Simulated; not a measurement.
# NbC (Niobocarbide, Fm-3m): phonons up a ladder of methods, part 3 of 3

Aim: how much do the phonons of NbC (Niobocarbide, Fm-3m) hang on the functional and the potentials, and what does each cost?

DFT PBEsol, scalar-relativistic, plane waves, PAW; PAW set soft_1 (the session's first sound run).

So far, highest optical mode at the zone centre (no LO-TO term) (cm⁻¹): step 4 (phonons at this level, level PBEsol, PAW; PAW set soft 1) 545; step 6 (LDA, PAW; PAW set soft_1, cell volume -1.5 %) 555; step 8 (PBE, PAW; PAW set soft_1, cell volume +2.4 %) 520.

### Step 9. Relaxation at the next level, level PBE+D3(BJ), PAW; PAW set soft 1, dispersion d3bj

PBE is the common GGA; it tends to give cells a little large. A dispersion correction is added, which pulls weakly bound parts together and so changes the cell and the soft modes. The cell is relaxed at this level first, starting from the base cell; the level goes from PBEsol, PAW; PAW set soft_1 to PBE+D3(BJ), PAW; PAW set soft_1. More than one thing changes, so a shift can't be laid on one alone.

This step: DFT PBE+D3(BJ), scalar-relativistic, plane waves, PAW; PAW set soft_1.

input.yaml reads:

```yaml
crystal:
  lattice:
    - [0.0, 2.2248820647, 2.2248820647]
    - [2.2248820647, 0.0, 2.2248820647]
    - [2.2248820647, 2.2248820647, 0.0]
  atoms:
    - { symbol: Nb, position: [0.0, 0.0, 0.0] }
    - { symbol: C, position: [0.5, 0.5, 0.5] }
kpoints:
  mp_grid: { grid: [16, 16, 16] }
hamiltonian:
  xc: pbe
  dispersion: d3bj
  pseudopotentials: { kind: paw, paw: { folder: soft_1 } }
scf:
  occupations: { method: methfessel_paxton, width: 0.2 }
output:
  forces: true
  stress: true
  eigenvalues: true
relax:
  adjacent_minimum: "off"
  f_tol: 0.001
  max_steps: 60
  cell: { stress_tol: 0.01 }
```

The run is started by

```console
$ dft run input.yaml --threads 4 --pin off --max-ram 16384MiB --backend cpu --events-out ev --progress --plain --runs-dir out
```

Numbers of over 12 decimals in the logs are rounded to 6 here.

Log:

```text
[...]
Crystal: 2 atoms, lattice volume = 22.027 Å³
Basis set: ecut = 420 eV, 411 PW (Γ), exchange–correlation on 48×48×48 points (8 copies of the dense FFT grid, shifted against one another)
Bands: 13, of which v1, the nominal top of the filled ones, is band 9 counted from 1 (8 counted from 0)
Symmetry: 48 space group operations
[...]
k-points: 145 of 4096
[...]
k-point 144: bands = [... 5 lower, 14.4058, 14.6835, 14.6835, 20.6604, 20.6604, 22.4111, 24.4048, 24.6195, ... 4 higher]
--- Relaxed structure (3 steps of the walk, 3 accepted, 1 SCFs on fresh bases) ---
[...]
cell:  # Å, volume = 22.0238 Å³
    - [0, 2.224782, 2.224782]
    - [2.224782, 0, 2.224782]
    - [2.224782, 2.224782, 0]
  atoms:
    - { symbol: Nb, position: [0, 0, 0] }
    - { symbol: C, position: [0.5, 0.5, 0.5] }
[key lines of the parts left out:]
SCF converged after 4 iterations
Free energy (F): -4805.328631 eV
Fermi energy:    19.088306 eV
P = ⅓ Tr σ = -0.0001 GPa (-0.001 kbar)
```

Run time: 3.7 s. Hardware: 4 threads of Arm Neoverse V1, shared host; peak memory 0.35 GiB.

Little changed from the start: no atom moved by 0.005 Å and no cell edge by 0.1 %.

The volume is 11.01 Å³/atom, -0.0 % against the base level.

### Step 10. Phonons at this level, level PBE+D3(BJ), PAW; PAW set soft 1, dispersion d3bj

Phonons at this level's own cell.

input.yaml, the sections that differ from step 9:

```yaml
crystal:
  lattice:
    - [0.0, 2.2247819683, 2.2247819683]
    - [2.2247819683, 0.0, 2.2247819683]
    - [2.2247819683, 2.2247819683, 0.0]
  atoms:
    - { symbol: Nb, position: [0.0, 0.0, 0.0] }
    - { symbol: C, position: [0.5, 0.5, 0.5] }
output:
  eigenvalues: true
phonons:
  method: dfpt
# kpoints, hamiltonian, scf: as in step 9
# relax: removed
```

Log:

```text
[...]
Crystal: 2 atoms, lattice volume = 22.024 Å³
Basis set: ecut = 420 eV, 411 PW (Γ), exchange–correlation on 48×48×48 points (8 copies of the dense FFT grid, shifted against one another)
Bands: 13, of which v1, the nominal top of the filled ones, is band 9 counted from 1 (8 counted from 0)
Symmetry: 48 space group operations
k-points: 349 of 4096 (irreducible under 8 space group operations, time reversal used)
[...]
ASR residual: 5.452e-5 → 0.000e0 eV/Å²; symmetrization residual: 1.440e-7 eV/Å²
  pairwise dispersion correction: d3bj (s6 = 1.0, s8 = 0.7875, a1 = 0.4289, a2_bohr = 4.4407), with the weights of each atom's references fixed at the reference crystal's, and the forces and stress that the weights' published response gives there kept as a pressure on the atom's counted neighbours (hamiltonian.dispersion)
  ASR residual per site (eV/Å²): 5.45e-5 3.29e-5
  Γ frequencies (cm⁻¹): 0.00 0.00 0.00 545.65 545.65 545.65
[...]
[key lines of the parts left out:]
SCF converged after 9 iterations
Free energy (F): -4805.328631 eV
Fermi energy:    19.088305 eV
```

Run time: 9.4 s. Hardware: 4 threads; peak memory 0.59 GiB.

The highest optical mode at the zone centre (no LO-TO term) is 545.6 cm⁻¹, +0.5 cm⁻¹ against the base run, at a volume -0.0 % from the base.

### Step 11. Side by side

Times are for 4 threads of Arm Neoverse V1, shared host. The runs compared:

```csv
no.,level,highest optical mode at the zone centre (no LO-TO term) (cm⁻¹),volume per atom (Å³),time,memory (GiB)
1,"PBEsol, PAW; PAW set soft_1",545.1,11.01,9.4 s,0.59
2,"LDA, PAW; PAW set soft_1",554.5,10.84,9.3 s,0.58
3,"PBE, PAW; PAW set soft_1",520.5,11.28,9.5 s,0.60
4,"PBE+D3(BJ), PAW; PAW set soft_1",545.6,11.01,9.4 s,0.59
```

### Step 12. The ladder

All rungs together, with their cost.

Cost is the CPU time of the rung's last relaxation and its phonon run. Ladder, by row:

```csv
level,volume (Å³/atom),gap on mesh (eV),highest optical mode at Γ (cm⁻¹),"lowest solved mode, acoustic zeros apart (cm⁻¹)",highest frequency (cm⁻¹),zero-point energy (eV/cell),mean ε∞,core-minutes
"PBEsol, PAW; PAW set soft_1",11.01,0,545.1,545.1,–,–,–,0.8
"LDA, PAW; PAW set soft_1",10.85,0,554.5,554.5,–,–,–,0.9
"PBE, PAW; PAW set soft_1",11.28,0,520.5,520.5,–,–,–,1
"PBE+D3(BJ), PAW; PAW set soft_1",11.01,0,545.6,545.6,–,–,–,0.8
```

### Step 13. What came out

| Property | Result |
| --- | --- |
| highest optical mode at the zone centre (no LO-TO term), PBEsol, PAW; PAW set soft_1 | 545 cm⁻¹ |
| highest optical mode at the zone centre (no LO-TO term), LDA, PAW; PAW set soft_1 | 555 cm⁻¹ |
| highest optical mode at the zone centre (no LO-TO term), PBE, PAW; PAW set soft_1 | 520 cm⁻¹ |
| highest optical mode at the zone centre (no LO-TO term), PBE+D3(BJ), PAW; PAW set soft_1 | 546 cm⁻¹ |

Across the rungs the highest optical mode at the zone centre (no LO-TO term) spans 520 cm⁻¹ (PBE, PAW; PAW set soft_1) to 555 cm⁻¹ (LDA, PAW; PAW set soft_1), a spread of 6.2 % of the base value, while the cell spans 10.84 (LDA, PAW; PAW set soft_1) to 11.28 Å³/atom (PBE, PAW; PAW set soft_1). Rung by rung, a larger cell goes with a softer mode, which suggests that volume drives much of the spread. The phonon runs cost from 34 s (LDA, PAW; PAW set soft_1) to 35 s (PBE, PAW; PAW set soft_1) of CPU time. With no gap, or one that is small against the smearing, the frequencies hang on the k mesh and the smearing, most of all near Kohn anomalies. The phonon runs are without spin polarisation, although the cell has an odd electron count. The PAW files were made for PBE and serve the other functionals too. In the phonons the program treats the change of the C6 weights of the dispersion term with coordination only in part. These are harmonic frequencies at zero temperature: anharmonic shifts, linewidths and thermal expansion are left out.

[Logs are printed without paths, hosts, clocks, repeated set-up lines and the standing remarks that a program may print on its own settings, such as how far it seeks lower states.]

[Hosts, paths, dates, database ids (printed as entryN), source tags and the programs' standing remarks are cut or masked in the printed files.]
